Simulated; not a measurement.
# V_Cd (−1) in a 54-atom cell of CdS (F-43m), part 2 of 2

How does the lattice of CdS (F-43m) respond to V_Cd at charge −1, and which states lie at the filling edge? The model is a cell of 54 host atoms with 1 Cd taken out.

Plane-wave PAW DFT, r2SCAN; relaxation and single points of a defect supercell at fixed charge in a uniform background.

So far: Set-up; Relaxing the atoms, r2SCAN.

## Step 3: Single point

Level of this step: plane-wave PAW DFT, r2SCAN; single point of a charged defect supercell on the structure relaxed with r2SCAN; PAW set soft_1.

The relaxed structure is kept and the sampling changed to a 2×2×2 shifted mesh. This run also reports how far each state near the gap is spread, and the spin density at the nuclei.

The sampling is now a 2×2×2 shifted mesh.

The input, qm1_M1.point/input.yaml:

```yaml
crystal:
  checkpoint: "../qm1_M1.relax.run"
  host: checkpoint
total_charge: -1
basis:
  ecutwfc: 500
  xc_grid: 2
hamiltonian:
  xc: r2scan
  pseudopotentials: { kind: paw, paw: { folder: soft_1 } }
kpoints:
  mp_grid: { grid: [2, 2, 2], shift: [0.5, 0.5, 0.5] }
magnetization:
  spin_polarized: true
  initial_magnetization: 1
  spin_locking: { lock_magnetization: hard }
scf:
  occupations: { method: fermi_dirac, width: 0.01 }
  max_iter: 100
output:
  forces: true
  eigenvalues: true
  charged_corrections:
    epsilon: 6.49
    static_epsilon: 10.34
    defect_position: [0.666667, 0.333333, 0.666667]
  eigenstates: { localisation: true }
  populations: true
  efg: {}
checkpoint:
  read: "../qm1_M1.relax.run"
  write: "../qm1_M1.point.run"
  compress: false
  write_wavefunctions: false
  write_every: 100000
```

Run with:

```bash
dft run input.yaml --threads 6 --pin off --max-ram 37683MiB --backend cuda --events-out ev --progress --plain --runs-dir out
```

Numbers of over 12 decimals in the logs are rounded to 6 here.

The program printed:

```text
[...]
crystal.checkpoint: the structure is that of <dir>, a `relax` run, at its step 5: its result, under r2scan at a charge of -1 e; 53 atoms read, 0 with a starting moment; crystal.structure_sha256 for this input is
Cd: output.efg is read without spin–orbit coupling, which moves field gradients at and beside such atoms by some per cent and up to a factor of two; PAW files take it under magnetization.noncollinear and magnetization.spin_orbit
[...]
concurrent solve slots: 4 of 6 are kept, ahead of what memory takes: no pass of the eigensolver takes more rounds on 4
[...]
GPU FFT provider: cuFFT
GPU libraries: cuBLAS 13.8.2, cuFFT 12.4.0, cuSOLVER 12.3.4
Crystal: 53 atoms, lattice volume = 1371.338 Å³
Basis set: ecut = 500 eV, 34717 PW (Γ), exchange–correlation on 192×192×192 points (8 copies of the dense FFT grid, shifted against one another)
Bands: 411, of which v1, the nominal top of the filled ones, is band 342 counted from 1 (341 counted from 0)
Symmetry: 1 space group operations
[...]
k-points: 4 of 8 (time reversal used)
[...]
Stability of the state it starts from, as read at its close in the collinear treatment: not read, because the mixer in use, unlike msr1, does not test its closes by its own steps (another_mixer); its run was given moments
Starting moments: Σ|m| = 1 μB on 53 of 53 sites; this step starts from the density that it was given
[...]
GPU buffer pool allocated for 884736 grid points (all kernels)
[...]
SCF iter  17: F=-239464.210916 eV  HF=-239464.210916 eV  |F-HF|=4.95e-9  |Δ(HF+E_count)|=   7.05e-8  Δρ=5.02e-7 (↑3.94e-7 ↓5.02e-7)  dr2=9.81e-9  dr2_τ=8.57e-11  dr2_m=3.24e-10  M=1.000 μB ∫|m|=1.160 μB  ethr=1.19e-11  ⟨swp⟩=3.6  Hψ=8464  notcnv=0
SCF 1 converged in 17 iterations: F = -239464.210916 eV  dr2 = 9.81e-9
[...]
this state was not tested for a lower state beside it, because the mixer in use, unlike msr1, does not test its closes by its own steps (another_mixer; see scf.mixing.algorithm and scf.lower_state_search)
SCF converged after 17 iterations
Magnetization: 1.0000 μB (342.0000 up, 341.0000 down)
Absolute magnetization: 1.1617 μB (∫|ρ↑−ρ↓|, with the PAW one-centre terms)
[...]
Per-site moments (μB) at R_I (Å): [(0.0004075, 1.047305), (0.051192, 1.051362), (0.000379102, 1.049484), [... 50 left out ...]
Free energy (F): -239464.210916 eV
[...]
Internal energy: -239464.206806 eV  (E = F + TS)
E sigma→0 (E₀):  -239464.208861 eV
Entropy (-TS):   -0.004110 eV (-0.078 meV/atom)
Fermi energy:    6.063043 (↑ 7.008731, ↓ 6.063043) eV
[...]
--- Forces (eV/Å), atoms counted from 1 ---
  atom   1  Cd     0.02200215     0.01049312     0.02797519
  atom   2  S     -0.02580980     0.00004434    -0.03225949
  [... 19 atoms left out ...]
  atom  22  S     -0.03044549    -0.05382318    -0.02144438
  [... 1 atom left out ...]
  atom  24  S     -0.01915726    -0.02882177     0.03309719
  [... 3 atoms left out ...]
  atom  28  S     -0.01758043     0.00389427    -0.01484737
  atom  29  Cd     0.03906235     0.04568317    -0.00450871
  [... 5 atoms left out ...]
  atom  35  Cd     0.07658056     0.00438326    -0.08128149
  [... 4 atoms left out ...]
  atom  40  S      0.03818498    -0.03135910    -0.01350501
  atom  41  Cd     0.03052702     0.05692383     0.02554392
  [... 3 atoms left out ...]
  atom  45  Cd     0.00364910     0.04113948     0.03309674
  [... 4 atoms left out ...]
  atom  50  Cd    -0.07054332     0.00012670     0.07539575
  [... 1 atom left out ...]
  atom  52  Cd     0.06337535     0.09645060     0.06903012
  [... 1 atom left out ...]
  max |Σ_I F_I| component: 3.69e-3 eV/Å
--- PAW observables at the nuclei: V_zz in 10²¹ V/m², potentials from the cell's mean, atoms counted from 1 ---
  [... 42 lines on atoms farther from the defect left out ...]
  atom  22  S  V_zz =    -5.911700   η = 0.0370   by run symmetry: allowed
            electrostatic potential = -1633.103736 V   contact ρ = 19869.573464 e/Å³   contact ρ_s (e/Å³): all electrons +0.056117, valence +0.047885
  [... 2 lines on atoms farther from the defect left out ...]
  atom  24  S  V_zz =    -1.442557   η = 0.3022   by run symmetry: allowed
[...]
atom  28  S  V_zz =    -3.070795   η = 0.0327   by run symmetry: allowed
[...]
atom  29  Cd V_zz =    -6.432056   η = 0.1961   by run symmetry: allowed
[...]
atom  35  Cd V_zz =    -5.414623   η = 0.2567   by run symmetry: allowed
[...]
atom  40  S  V_zz =    -1.700680   η = 0.2163   by run symmetry: allowed
[...]
atom  41  Cd V_zz =    -6.664965   η = 0.1924   by run symmetry: allowed
[...]
atom  45  Cd V_zz =    -6.338746   η = 0.1566   by run symmetry: allowed
[...]
atom  50  Cd V_zz =    -5.338983   η = 0.2428   by run symmetry: allowed
[...]
atom  52  Cd V_zz =    -6.326777   η = 0.0949   by run symmetry: allowed
[...]
--- Charged-cell corrections in eV (Makov–Payne, q = -1.000 e, ε = 6.490 of the electrons, 10.340 with the ions) ---
[...]
E_corr1          = +0.288404  (monopole, q²α_M/2εL)
  F Makov-Payne    = n/a  (the rows are of the electrons' constant alone; dft place-levels tells what screens the charge)
[...]
--- Band table (eV; the first three rows and the last of 8) ---
[...]
[... further k-points left out ...]
--- Löwdin populations: 53 sites ---
  site symbol       q [e]    m [muB]
     0     Cd     18.7107     0.0000
     1      S      7.0904     0.0682
  [... 19 atoms left out ...]
    21      S      7.0186     0.0451
  [... 1 atom left out ...]
    23      S      6.9638     0.2487
  [... 3 atoms left out ...]
    27      S      6.9901     0.1327
    28     Cd     18.7198    -0.0000
  [... 5 atoms left out ...]
    34     Cd     18.7142    -0.0003
  [... 4 atoms left out ...]
    39      S      6.9699     0.2301
    40     Cd     18.7186    -0.0001
  [... 3 atoms left out ...]
    44     Cd     18.7199    -0.0000
  [... 4 atoms left out ...]
    49     Cd     18.7141    -0.0003
  [... 1 atom left out ...]
    51     Cd     18.7146    -0.0002
  [... 1 atom left out ...]
  spilling = 0.007233 (of n_electrons = 683.000000)
```

It took 31 s on 1 × NVIDIA H100 80GB HBM3 with 6 threads of AMD EPYC 7R13 (Zen 3), shared host; peak memory 3.8 GiB; 2.1 min of CPU time.

Reading the cycles: dr2 is the Hartree energy of the density residual (eV), the measure of convergence; HF is the Harris–Foulkes estimate of the energy, which meets the free energy F at convergence.

Under r2SCAN at a 2×2×2 shifted mesh the largest force component on this structure is 0.10 eV/Å.

States next to the filling edge at the first k-point, on the run's own zero (eigenstates.tsv). The participation number counts the atoms that a state is spread over, of 53; bands count from 0.

```tsv
spin	band	energy (eV)	occupation	participation	largest share on	share
down	334	5.495	1.00	25.6	S24	0.08
down	335	5.606	1.00	25.4	S22	0.10
down	336	5.612	1.00	24.1	S22	0.10
down	337	5.786	1.00	22.3	S28	0.14
down	338	5.808	1.00	24.9	S24	0.08
down	339	5.863	1.00	5.3	S22	0.41
down	340	6.115	0.01	11.5	S28	0.22
down	341	6.154	0.00	8.2	S24	0.25
down	342	8.053	0.00	51.7	Cd1	0.03
down	343	9.221	0.00	50.5	Cd23	0.03
down	344	9.495	0.00	46.4	Cd21	0.05
up	336	5.553	1.00	25.3	S28	0.09
up	337	5.660	1.00	26.0	S24	0.11
up	338	5.676	1.00	21.7	S28	0.15
up	339	5.789	1.00	4.6	S22	0.44
up	340	5.958	1.00	31.6	S24	0.07
up	341	5.977	1.00	26.4	S28	0.12
up	342	8.039	0.00	51.7	Cd1	0.03
up	343	9.213	0.00	50.7	Cd23	0.03
up	344	9.491	0.00	46.9	Cd21	0.05
up	345	9.602	0.00	43.2	Cd15	0.05
up	346	9.604	0.00	43.5	Cd33	0.05
```

Löwdin populations of the atoms near the centre, and their excess over far atoms of the same element, which can also hold differences between inequivalent host sites (the log counts sites from 0):

```tsv
atom	distance from the centre (Å)	electrons	excess
S22	2.32	7.019	-0.091
S28	2.41	6.990	-0.120
S40	2.54	6.970	-0.140
S24	2.55	6.964	-0.146
Cd45	4.04	18.720	0.009
Cd29	4.04	18.720	0.009
Cd41	4.05	18.719	0.008
Cd50	4.07	18.714	0.004
```

The largest moments in the atoms' spheres: S24 0.17, S40 0.16, S28 0.09, S2 0.05, S32 0.04, S16 0.04 μB.

Contact couplings A = (2/3) μ0 ge μB gN μN ρs / (2S h), for each element's most abundant magnetic isotope:

```tsv
atom	isotope	distance from the centre (Å)	contact spin density (e/Å³)	A (MHz)
Cd25	111Cd	4.10	-0.647	91.3
Cd9	111Cd	4.10	-0.629	88.7
Cd37	111Cd	4.12	-0.584	82.3
Cd5	111Cd	4.11	-0.550	77.6
Cd43	111Cd	4.12	-0.475	67.0
Cd11	111Cd	4.11	-0.446	63.0
Cd50	111Cd	4.07	-0.443	62.5
Cd35	111Cd	4.07	-0.431	60.8
Cd52	111Cd	4.07	-0.289	40.7
Cd21	111Cd	7.19	-0.250	35.2
```

From the caveats of place-levels on the r2SCAN run of this state at a 2×2×2 shifted mesh, each cut to its opening words:

- charge −1 (1 μB): it parts from the run at its places by a charge that spreads by about 3.2 Å along one vector (1.8 Å or more is wide), by its potential at epsilon 6.49, taken [...]
- charge −1 (1 μB): flagged: stability check not made

## Step 4: Summary of results

```yaml
charge: −1
total_moment: 1.00 μB, locked in the input
energy_gained_in_the_first_finished_relaxation_of_this_state_as_set_up: 0.67 eV, from the randomly displaced start
largest_displacement_from_the_ideal_sites: 0.22 Å
atoms_nearest_to_the_centre: S 2.32, S 2.41, S 2.54, S 2.55, Cd 4.04, Cd 4.04, Cd 4.05, Cd 4.07, Cd 4.07, Cd 4.07, Cd 4.10 Å
states_at_the_filling_edge: filled in part
largest_moment_in_an_atom_s_sphere: 0.17 μB on S24; 1 other comes within a tenth of that
```

What this shows: At charge −1 the cell relaxes by 0.67 eV from its start (a figure that depends in part on that start) in its first finished relaxation; after the last one (r2SCAN) atoms stand up to 0.22 Å from the ideal sites. place-levels (r2SCAN) holds charge −1 at 1 μB, and puts (0/−1) at 0.19 eV and (−1/−2) at 0.56 eV above the valence top, with a gap of 1.54 eV. The energy fell by 0.668 eV from the randomly displaced start; against the sites as typed, S22 ends farthest off, by 0.22 Å, once the mean shift is taken out. Against a neutral run at the same places, place-levels reads the difference in charge as wide (3.19 Å where it is widest against the cell, wide from 1.76 Å); the carrier so read can be that of either run. Under r2SCAN at a 2×2×2 shifted mesh, some levels at the filling edge are filled in part, under a smearing of 0.01 eV. Limits: r2SCAN makes the gap too small and tends to spread out bound carriers; spin–orbit coupling, which can matter with heavy atoms, is left out.

[Logs are printed without paths, hosts, clocks, repeated set-up lines and the standing remarks that a program may print on its own settings, such as how far it seeks lower states.]

[Hosts, paths, dates, database ids (printed as entryN), source tags and the programs' standing remarks are cut or masked in the printed files.]

[A defect's name tells the site on which it was built; relaxed atoms can leave that site.]

[For some hosts the program warned that the k-mesh of the response run may be too coarse for force constants and the static dielectric constant; such warnings are not shown here.]
